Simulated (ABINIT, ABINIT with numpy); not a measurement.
# AlAs: electron–phonon self-energy of the band edges in ABINIT, part 2 of 3

How far do phonons shift the band edges of AlAs, and how fast does the sum over wavevectors converge?

ABINIT 10.8.3; DFT PBEsol, scalar-relativistic, plane waves, PseudoDojo norm-conserving pseudopotentials.

So far. Step 4 (Linear response on the coarse mesh): The ε∞ is isotropic, 10.07. Step 7 (Self-energy, k-mesh 8×8×8, fine mesh 8×8×8): On the mass shell the zero-point shift moves by +37 meV from the mesh before. The relaxed cell has a = 5.675 Å (conventional setting).

## Step 8: The electron–phonon self-energy, k-mesh 12×12×12, fine mesh 12×12×12

A denser mesh for the sum, with the potentials interpolated from the coarse one.

eph_q12.abi reads:

```
# electron-phonon self-energy
optdriver 7
eph_task 4
getddb_filepath "merged_DDB"
getdvdb_filepath "merged_DVDB"
getwfk_filepath "nscf12_19o_WFK"
getpot_filepath "gso_POT"
ddb_ngqpt 4 4 4
eph_ngqpt_fine 12 12 12
eph_stern 1
eph_intmeth 1
zcut 0.01 eV
tmesh 0.0 100.0 9
gw_qprange 0
symsigma 1
eph_frohl_ntheta 12
nfreqsp 201
freqspmin -1.0 eV
freqspmax 1.0 eV
prtphdos 0
mixprec 1
boxcutmin 1.1
tolwfr 1.0d-14

# basis, mesh and filling
ecut 42.0
ngkpt 12 12 12
nshiftk 1
shiftk 0.0 0.0 0.0
istwfk *1
occopt 1
nband 19
nstep 100
diemac 9.0
prtebands 0
prtgsr 0

# cell and atoms
acell 3*1.0 Angstrom
rprim 
    -2.837372235 0.0 2.837372235
    0.0 2.837372235 2.837372235
    -2.837372235 2.837372235 0.0
ntypat 2
znucl 13 33
natom 2
typat 1 2
xred 
    0.0 0.0 0.0
    0.25 0.25 0.25
pp_dirpath "./pseudo"
pseudos "Al.upf, As.upf"
```

Started as:

```
> OMP_NUM_THREADS=1 mpirun -n 8 abinit eph_q12.abi > eph_q12.log
```

Numbers of over 12 decimals in the logs are rounded to 6 here.

Log:

```text
- input  file    -> eph_q12.abi
- output file    -> eph_q12.abo
- root for input  files -> eph_q12i
- root for output files -> eph_q12o

 Symmetries : space group F-4 3 m (#216); Bravais cF (face-center cubic)
================================================================================
 Values of the parameters that define the memory need of the present run
     intxc =       0    ionmov =       0      iscf =       7    lmnmax =       6
     lnmax =       6     mgfft =      27  mpssoang =       3    mqgrid =    3001
[...]
tolwfr      1.00000000E-14
            tmesh      0.00000000E+00  1.00000000E+02  9.00000000E+00
            typat      1  2
           xangst      0.0000000000E+00  0.0000000000E+00  0.0000000000E+00
[...]
xcart      0.0000000000E+00  0.0000000000E+00  0.0000000000E+00
                      -2.6809282207E+00  2.6809282207E+00  2.6809282207E+00
             xred      0.0000000000E+00  0.0000000000E+00  0.0000000000E+00
                       2.5000000000E-01  2.5000000000E-01  2.5000000000E-01
             zcut      3.67493222E-04 Hartree
            znucl       13.00000   33.00000

================================================================================
```

It took 23 s on 8 MPI ranks of Arm Neoverse V2, shared host; peak memory 0.18 GiB.

Bands 1 to 9 are filled; E_QP and Z are left blank where the level sits near a pole and the linearised equation fails. Self energy, by row:

```csv
T (K),k1,k2,k3,band,E_KS (eV),E_QP (eV),E_QP - E_KS (eV),Re Sigma(E_KS) (eV),Im Sigma(E_KS) (eV),Z,Fan-Migdal (eV),Debye-Waller (eV)
0,0,0,0,7,3.722,3.758,0.036,0.039,-0.001,0.912,-0.113,0.152
0,0,0,0,8,3.722,3.758,0.036,0.039,-0.001,0.912,-0.113,0.152
0,0,0,0,9,3.722,3.758,0.036,0.039,-0.001,0.912,-0.113,0.152
0,0,0,0,10,5.615,-,-,-0.046,-0.02,-,-0.282,0.236
300,0,0,0,7,3.722,3.786,0.065,0.085,-0.004,0.759,-0.577,0.662
300,0,0,0,8,3.722,3.786,0.065,0.085,-0.004,0.759,-0.577,0.662
300,0,0,0,9,3.722,3.786,0.065,0.085,-0.004,0.759,-0.577,0.662
300,0,0,0,10,5.615,-,-,-0.103,-0.027,-,-1.092,0.989
600,0,0,0,7,3.722,3.813,0.091,0.158,-0.01,0.576,-1.142,1.299
600,0,0,0,8,3.722,3.813,0.091,0.158,-0.01,0.576,-1.142,1.299
600,0,0,0,9,3.722,3.813,0.091,0.158,-0.01,0.576,-1.142,1.299
600,0,0,0,10,5.615,-,-,-0.185,-0.041,-,-2.123,1.938
0,0.5,0.5,0,8,1.554,-,-,-0.021,-0.046,-,-0.113,0.093
0,0.5,0.5,0,9,1.554,-,-,-0.021,-0.046,-,-0.113,0.093
0,0.5,0.5,0,10,5.06,5.028,-0.031,-0.033,-0.001,0.954,-0.395,0.363
300,0.5,0.5,0,8,1.554,-,-,-0.013,-0.081,-,-0.403,0.39
300,0.5,0.5,0,9,1.554,-,-,-0.013,-0.081,-,-0.403,0.39
300,0.5,0.5,0,10,5.06,5.005,-0.055,-0.06,-0.001,0.912,-1.655,1.596
600,0.5,0.5,0,8,1.554,-,-,-0.016,-0.137,-,-0.779,0.763
600,0.5,0.5,0,9,1.554,-,-,-0.016,-0.137,-,-0.779,0.763
600,0.5,0.5,0,10,5.06,4.972,-0.088,-0.104,-0.002,0.847,-3.239,3.135
```

Non-adiabatic Allen-Heine-Cardona theory, fixed cell. Table of shift of the fundamental gap, on the mass shell by temperature:

```csv
temperature (K),"shift of the fundamental gap, on the mass shell (meV)"
0,-72
100,-83
200,-111
300,-145
400,-183
500,-222
600,-262
700,-302
800,-343
```

On the mass shell the zero-point shift moves by +6 meV from the mesh before.

## Step 9: Bands for the sum, k-mesh 16×16×16

Against step 5, at the same geometry, the k-mesh changes.

nscf16_19.abi reads:

```
# bands on the mesh of the sum
iscf -2
getden_filepath "gso_DEN"
tolwfr 1.0d-16
nbdbuf 4
prtwf 1

# basis, mesh and filling
ecut 42.0
ngkpt 16 16 16
nshiftk 1
shiftk 0.0 0.0 0.0
istwfk *1
occopt 1
nband 23
nstep 100
diemac 9.0
prtebands 0
prtgsr 0

# cell and atoms
acell 3*1.0 Angstrom
rprim 
    -2.837372235 0.0 2.837372235
    0.0 2.837372235 2.837372235
    -2.837372235 2.837372235 0.0
ntypat 2
znucl 13 33
natom 2
typat 1 2
xred 
    0.0 0.0 0.0
    0.25 0.25 0.25
pp_dirpath "./pseudo"
pseudos "Al.upf, As.upf"
```

The mesh is denser.

Started as:

```
> OMP_NUM_THREADS=1 mpirun -n 8 abinit nscf16_19.abi > nscf16_19.log
```

Log:

```text
- input  file    -> nscf16_19.abi
- output file    -> nscf16_19.abo
- root for input  files -> nscf16_19i
- root for output files -> nscf16_19o

 Symmetries : space group F-4 3 m (#216); Bravais cF (face-center cubic)
================================================================================
 Values of the parameters that define the memory need of the present run
     intxc =       0    ionmov =       0      iscf =      -2    lmnmax =       6
     lnmax =       6     mgfft =      48  mpssoang =       3    mqgrid =    3001
[...]
[...]
                       outvars : Printing only first  50 k-points.
           xangst      0.0000000000E+00  0.0000000000E+00  0.0000000000E+00
[...]
xcart      0.0000000000E+00  0.0000000000E+00  0.0000000000E+00
                      -2.6809282207E+00  2.6809282207E+00  2.6809282207E+00
             xred      0.0000000000E+00  0.0000000000E+00  0.0000000000E+00
                       2.5000000000E-01  2.5000000000E-01  2.5000000000E-01
            znucl       13.00000   33.00000

================================================================================
```

It took 50 s on 8 MPI ranks; peak memory 0.11 GiB; 6.6 min of CPU time.

## Step 10: Self-energy, k-mesh 16×16×16, fine mesh 16×16×16

A denser mesh for the sum, with the potentials interpolated from the coarse one.

eph_q16.abi, as its differences from eph_q12.abi of step 8:

```diff
@@ -5,6 +5,6 @@
 getdvdb_filepath "merged_DVDB"
-getwfk_filepath "nscf12_19o_WFK"
+getwfk_filepath "nscf16_19o_WFK"
 getpot_filepath "gso_POT"
 ddb_ngqpt 4 4 4
-eph_ngqpt_fine 12 12 12
+eph_ngqpt_fine 16 16 16
 eph_stern 1
@@ -26,3 +26,3 @@
 ecut 42.0
-ngkpt 12 12 12
+ngkpt 16 16 16
 nshiftk 1
```

Started as:

```
> OMP_NUM_THREADS=1 mpirun -n 8 abinit eph_q16.abi > eph_q16.log
```

Log:

```text
- input  file    -> eph_q16.abi
- output file    -> eph_q16.abo
- root for input  files -> eph_q16i
- root for output files -> eph_q16o

 Symmetries : space group F-4 3 m (#216); Bravais cF (face-center cubic)
================================================================================
 Values of the parameters that define the memory need of the present run
     intxc =       0    ionmov =       0      iscf =       7    lmnmax =       6
     lnmax =       6     mgfft =      27  mpssoang =       3    mqgrid =    3001
[...]
tolwfr      1.00000000E-14
            tmesh      0.00000000E+00  1.00000000E+02  9.00000000E+00
            typat      1  2
           xangst      0.0000000000E+00  0.0000000000E+00  0.0000000000E+00
[...]
xcart      0.0000000000E+00  0.0000000000E+00  0.0000000000E+00
                      -2.6809282207E+00  2.6809282207E+00  2.6809282207E+00
             xred      0.0000000000E+00  0.0000000000E+00  0.0000000000E+00
                       2.5000000000E-01  2.5000000000E-01  2.5000000000E-01
             zcut      3.67493222E-04 Hartree
            znucl       13.00000   33.00000

================================================================================
```

It took 46 s on 8 MPI ranks; peak memory 0.27 GiB.

Bands 1 to 9 are filled; E_QP and Z are left blank where the level sits near a pole and the linearised equation fails. Self energy, by row:

```csv
T (K),k1,k2,k3,band,E_KS (eV),E_QP (eV),E_QP - E_KS (eV),Re Sigma(E_KS) (eV),Im Sigma(E_KS) (eV),Z,Fan-Migdal (eV),Debye-Waller (eV)
0,0,0,0,7,3.722,3.757,0.035,0.039,-0.001,0.905,-0.114,0.152
0,0,0,0,8,3.722,3.757,0.035,0.039,-0.001,0.905,-0.114,0.152
0,0,0,0,9,3.722,3.757,0.035,0.039,-0.001,0.905,-0.114,0.152
0,0,0,0,10,5.615,5.582,-0.034,-0.037,-0.001,0.91,-0.273,0.236
300,0,0,0,7,3.722,3.801,0.08,0.081,-0.007,0.988,-0.591,0.672
300,0,0,0,8,3.722,3.801,0.08,0.081,-0.007,0.988,-0.591,0.672
300,0,0,0,9,3.722,3.801,0.08,0.081,-0.007,0.988,-0.591,0.672
300,0,0,0,10,5.615,5.527,-0.088,-0.099,-0.005,0.895,-1.103,1.004
600,0,0,0,7,3.722,-,-,0.143,-0.02,-,-1.176,1.319
600,0,0,0,8,3.722,-,-,0.143,-0.02,-,-1.176,1.319
600,0,0,0,9,3.722,-,-,0.143,-0.02,-,-1.176,1.319
600,0,0,0,10,5.615,5.442,-0.174,-0.188,-0.014,0.924,-2.155,1.967
0,0.5,0.5,0,8,1.554,-,-,0.007,-0.031,-,-0.086,0.093
0,0.5,0.5,0,9,1.554,-,-,0.007,-0.031,-,-0.086,0.093
0,0.5,0.5,0,10,5.06,5.03,-0.03,-0.032,0,0.957,-0.395,0.363
300,0.5,0.5,0,8,1.554,1.588,0.033,0.037,-0.065,0.896,-0.358,0.395
300,0.5,0.5,0,9,1.554,1.588,0.033,0.037,-0.065,0.896,-0.358,0.395
300,0.5,0.5,0,10,5.06,5.006,-0.054,-0.06,-0.001,0.907,-1.679,1.62
600,0.5,0.5,0,8,1.554,1.607,0.053,0.068,-0.123,0.774,-0.706,0.775
600,0.5,0.5,0,9,1.554,1.607,0.053,0.068,-0.123,0.774,-0.706,0.775
600,0.5,0.5,0,10,5.06,4.972,-0.088,-0.106,-0.002,0.828,-3.288,3.183
```

Non-adiabatic Allen-Heine-Cardona theory, fixed cell. Table of shift of the fundamental gap, on the mass shell by temperature:

```csv
temperature (K),"shift of the fundamental gap, on the mass shell (meV)"
0,-71
100,-81
200,-108
300,-141
400,-175
500,-212
600,-249
700,-286
800,-324
```

On the mass shell the zero-point shift moves by +1 meV from the mesh before.

## Step 11: Self-energy on 16×16×16, no Fröhlich term, k-mesh 16×16×16, fine mesh 16×16×16

eph_q16-nofrohl.abi, as its differences from eph_q16.abi of step 10:

```diff
@@ -15,3 +15,3 @@
 symsigma 1
-eph_frohl_ntheta 12
+eph_frohl_ntheta 0
 nfreqsp 201
```

Started as:

```
> OMP_NUM_THREADS=1 mpirun -n 8 abinit eph_q16-nofrohl.abi > eph_q16-nofrohl.log
```

Log:

```text
- input  file    -> eph_q16-nofrohl.abi
- output file    -> eph_q16-nofrohl.abo
- root for input  files -> eph_q16-nofrohli
- root for output files -> eph_q16-nofrohlo

 Symmetries : space group F-4 3 m (#216); Bravais cF (face-center cubic)
================================================================================
 Values of the parameters that define the memory need of the present run
     intxc =       0    ionmov =       0      iscf =       7    lmnmax =       6
     lnmax =       6     mgfft =      27  mpssoang =       3    mqgrid =    3001
[...]
tolwfr      1.00000000E-14
            tmesh      0.00000000E+00  1.00000000E+02  9.00000000E+00
            typat      1  2
           xangst      0.0000000000E+00  0.0000000000E+00  0.0000000000E+00
[...]
xcart      0.0000000000E+00  0.0000000000E+00  0.0000000000E+00
                      -2.6809282207E+00  2.6809282207E+00  2.6809282207E+00
             xred      0.0000000000E+00  0.0000000000E+00  0.0000000000E+00
                       2.5000000000E-01  2.5000000000E-01  2.5000000000E-01
             zcut      3.67493222E-04 Hartree
            znucl       13.00000   33.00000

================================================================================
```

Run time: 44 s. Hardware: 8 MPI ranks; peak memory 0.27 GiB; 5.8 min of CPU time.

Numbers from this step:

```
zero-point shift, linearised       : -55 meV
zero-point shift on the mass shell : -60 meV
valence shift                      : 34 meV, on the mass shell, 0 K
conduction shift                   : -26 meV, on the mass shell, 0 K
gap shift at 300 K                 : -130 meV
```

Bands 1 to 9 are filled; E_QP and Z are left blank where the level sits near a pole and the linearised equation fails. Self energy, by row:

```csv
T (K),k1,k2,k3,band,E_KS (eV),E_QP (eV),E_QP - E_KS (eV),Re Sigma(E_KS) (eV),Im Sigma(E_KS) (eV),Z,Fan-Migdal (eV),Debye-Waller (eV)
0,0,0,0,7,3.722,3.752,0.03,0.034,-0.001,0.905,-0.119,0.152
0,0,0,0,8,3.722,3.752,0.03,0.034,-0.001,0.905,-0.119,0.152
0,0,0,0,9,3.722,3.752,0.03,0.034,-0.001,0.905,-0.119,0.152
0,0,0,0,10,5.615,5.587,-0.029,-0.032,-0.001,0.91,-0.268,0.236
300,0,0,0,7,3.722,3.797,0.075,0.076,-0.007,0.988,-0.596,0.672
300,0,0,0,8,3.722,3.797,0.075,0.076,-0.007,0.988,-0.596,0.672
300,0,0,0,9,3.722,3.797,0.075,0.076,-0.007,0.988,-0.596,0.672
300,0,0,0,10,5.615,5.532,-0.084,-0.093,-0.005,0.895,-1.097,1.004
600,0,0,0,7,3.722,-,-,0.138,-0.02,-,-1.181,1.319
600,0,0,0,8,3.722,-,-,0.138,-0.02,-,-1.181,1.319
600,0,0,0,9,3.722,-,-,0.138,-0.02,-,-1.181,1.319
600,0,0,0,10,5.615,5.447,-0.169,-0.183,-0.014,0.924,-2.15,1.967
0,0.5,0.5,0,8,1.554,-,-,0.002,-0.031,-,-0.091,0.093
0,0.5,0.5,0,9,1.554,-,-,0.002,-0.031,-,-0.091,0.093
0,0.5,0.5,0,10,5.06,5.035,-0.025,-0.026,0,0.957,-0.39,0.363
300,0.5,0.5,0,8,1.554,1.583,0.029,0.032,-0.065,0.896,-0.363,0.395
300,0.5,0.5,0,9,1.554,1.583,0.029,0.032,-0.065,0.896,-0.363,0.395
300,0.5,0.5,0,10,5.06,5.011,-0.049,-0.054,-0.001,0.907,-1.674,1.62
600,0.5,0.5,0,8,1.554,1.603,0.049,0.063,-0.123,0.774,-0.712,0.775
600,0.5,0.5,0,9,1.554,1.603,0.049,0.063,-0.123,0.774,-0.712,0.775
600,0.5,0.5,0,10,5.06,4.976,-0.083,-0.101,-0.002,0.828,-3.283,3.183
```

Non-adiabatic Allen-Heine-Cardona theory, fixed cell. Shift of the fundamental gap, on the mass shell against temperature:

```csv
temperature (K),"shift of the fundamental gap, on the mass shell (meV)"
0,-60
100,-71
200,-98
300,-130
400,-165
500,-202
600,-239
700,-276
800,-314
```

This run: without the analytic Froehlich term at the zone centre.

Side by side:

```csv
quantity,this run,reference run on the same mesh,difference
zero-point shift on the mass shell (meV),-60,-71,11
"valence shift (meV, on the mass shell, 0 K)",34,39,-5
"conduction shift (meV, on the mass shell, 0 K)",-26,-32,6
gap shift at 300 K (meV),-130,-141,11
```

The two runs differ clearly in the conduction shift: -26 meV, on the mass shell, 0 K against -32 meV, on the mass shell, 0 K.

## Step 12: Convergence with the mesh

This step: DFT PBEsol, scalar-relativistic, plane waves, PseudoDojo norm-conserving pseudopotentials (ABINIT with numpy post-processing).

Hardware: a CPU of Arm Neoverse V2, shared host.

Fundamental gap on each mesh; potentials interpolated from the coarse mesh. Series, by row:

```csv
mesh of the sum,Kohn-Sham gap (eV),"zero-point shift, linearised quasiparticle equation (meV)",zero-point shift on the mass shell (meV),the same without the Froehlich term at the zone centre (meV),shift at 300 K on the mass shell (meV),CPU time with the phonons (s)
4x4x4,1.338,-82,-115,-87,-169,17941
8x8x8,1.338,-72,-78,-60,-146,18058
12x12x12,1.338,-67,-72,-59,-145,18256
16x16x16,1.338,-65,-71,-60,-141,18627
```

## Step 13: Self-energy on 8×8×8, no dipole parts in the interpolation, k-mesh 8×8×8, fine mesh 8×8×8

In this try the input is made faulty on purpose, to show what that does.

This step: DFT PBEsol, scalar-relativistic, plane waves, PseudoDojo norm-conserving pseudopotentials (ABINIT 10.8.3).

eph_q8-nodip.abi, as its differences from eph_q16-nofrohl.abi of step 11:

```diff
@@ -5,6 +5,6 @@
 getdvdb_filepath "merged_DVDB"
-getwfk_filepath "nscf16_19o_WFK"
+getwfk_filepath "nscf8_19o_WFK"
 getpot_filepath "gso_POT"
 ddb_ngqpt 4 4 4
-eph_ngqpt_fine 16 16 16
+eph_ngqpt_fine 8 8 8
 eph_stern 1
@@ -15,3 +15,3 @@
 symsigma 1
-eph_frohl_ntheta 0
+eph_frohl_ntheta 12
 nfreqsp 201
@@ -23,2 +23,4 @@
 tolwfr 1.0d-14
+dipdip 0
+dvdb_add_lr 0
 
@@ -26,3 +28,3 @@
 ecut 42.0
-ngkpt 16 16 16
+ngkpt 8 8 8
 nshiftk 1
```

Started as:

```
> OMP_NUM_THREADS=1 mpirun -n 8 abinit eph_q8-nodip.abi > eph_q8-nodip.log
```

Log:

```text
- input  file    -> eph_q8-nodip.abi
- output file    -> eph_q8-nodip.abo
- root for input  files -> eph_q8-nodipi
- root for output files -> eph_q8-nodipo

 Symmetries : space group F-4 3 m (#216); Bravais cF (face-center cubic)
================================================================================
 Values of the parameters that define the memory need of the present run
     intxc =       0    ionmov =       0      iscf =       7    lmnmax =       6
     lnmax =       6     mgfft =      27  mpssoang =       3    mqgrid =    3001
[...]
tolwfr      1.00000000E-14
            tmesh      0.00000000E+00  1.00000000E+02  9.00000000E+00
            typat      1  2
           xangst      0.0000000000E+00  0.0000000000E+00  0.0000000000E+00
[...]
xcart      0.0000000000E+00  0.0000000000E+00  0.0000000000E+00
                      -2.6809282207E+00  2.6809282207E+00  2.6809282207E+00
             xred      0.0000000000E+00  0.0000000000E+00  0.0000000000E+00
                       2.5000000000E-01  2.5000000000E-01  2.5000000000E-01
             zcut      3.67493222E-04 Hartree
            znucl       13.00000   33.00000

================================================================================
```

Wall time 11 s (8 MPI ranks); peak memory 0.13 GiB.

Numbers from this step:

```yaml
zero_point_shift_linearised: -69 meV
zero_point_shift_on_the_mass_shell: -75 meV
valence_shift: 39 meV, on the mass shell, 0 K
conduction_shift: -36 meV, on the mass shell, 0 K
z_of_the_valence_top: 0.918
z_of_the_conduction_bottom: 0.924
gap_shift_at_300_k: -141 meV
```

Bands 1 to 9 are filled; E_QP and Z are left blank where the level sits near a pole and the linearised equation fails. Self energy, by row:

```csv
T (K),k1,k2,k3,band,E_KS (eV),E_QP (eV),E_QP - E_KS (eV),Re Sigma(E_KS) (eV),Im Sigma(E_KS) (eV),Z,Fan-Migdal (eV),Debye-Waller (eV)
0,0,0,0,7,3.722,3.758,0.036,0.039,-0.001,0.918,-0.112,0.151
0,0,0,0,8,3.722,3.758,0.036,0.039,-0.001,0.918,-0.112,0.151
0,0,0,0,9,3.722,3.758,0.036,0.039,-0.001,0.918,-0.112,0.151
0,0,0,0,10,5.615,5.592,-0.023,-0.028,-0.002,0.826,-0.263,0.235
300,0,0,0,7,3.722,3.789,0.067,0.08,-0.002,0.836,-0.566,0.646
300,0,0,0,8,3.722,3.789,0.067,0.08,-0.002,0.836,-0.566,0.646
300,0,0,0,9,3.722,3.789,0.067,0.08,-0.002,0.836,-0.566,0.646
300,0,0,0,10,5.615,5.554,-0.061,-0.079,-0.003,0.771,-1.045,0.965
600,0,0,0,7,3.722,3.825,0.103,0.142,-0.003,0.727,-1.125,1.267
600,0,0,0,8,3.722,3.825,0.103,0.142,-0.003,0.727,-1.125,1.267
600,0,0,0,9,3.722,3.825,0.103,0.142,-0.003,0.727,-1.125,1.267
600,0,0,0,10,5.615,5.515,-0.1,-0.148,-0.005,0.68,-2.038,1.89
0,0.5,0.5,0,8,1.554,1.559,0.005,0.007,-0.004,0.725,-0.085,0.092
0,0.5,0.5,0,9,1.554,1.559,0.005,0.007,-0.004,0.725,-0.085,0.092
0,0.5,0.5,0,10,5.06,5.027,-0.033,-0.036,-0.001,0.924,-0.397,0.361
300,0.5,0.5,0,8,1.554,-,-,0.032,-0.024,-,-0.349,0.38
300,0.5,0.5,0,9,1.554,-,-,0.032,-0.024,-,-0.349,0.38
300,0.5,0.5,0,10,5.06,5.006,-0.054,-0.061,-0.001,0.878,-1.618,1.556
600,0.5,0.5,0,8,1.554,-,-,0.052,-0.058,-,-0.692,0.744
600,0.5,0.5,0,9,1.554,-,-,0.052,-0.058,-,-0.692,0.744
600,0.5,0.5,0,10,5.06,4.978,-0.082,-0.102,-0.003,0.803,-3.158,3.056
```

Non-adiabatic Allen-Heine-Cardona theory, fixed cell. The shift of the fundamental gap, on the mass shell by temperature:

```csv
temperature (K),"shift of the fundamental gap, on the mass shell (meV)"
0,-75
100,-85
200,-110
300,-141
400,-175
500,-209
600,-244
700,-279
800,-315
```

This run: long-range dipole terms switched off.

The setting is unsound, so these numbers are not to be trusted.

Side by side:

```csv
quantity,this run,reference run on the same mesh,difference
zero-point shift on the mass shell (meV),-75,-78,3
"valence shift (meV, on the mass shell, 0 K)",39,41,-2
"conduction shift (meV, on the mass shell, 0 K)",-36,-37,1
gap shift at 300 K (meV),-141,-146,5
```

[end of part 2 of 3]

[Launcher and loader lines and one remark on files are left out of these logs.]

[Logs are printed without paths, hosts, clocks, repeated set-up lines and the standing remarks that a program may print on its own settings, such as how far it seeks lower states.]

[Hosts, paths, dates, database ids (printed as entryN), source tags and the programs' standing remarks are cut or masked in the printed files.]
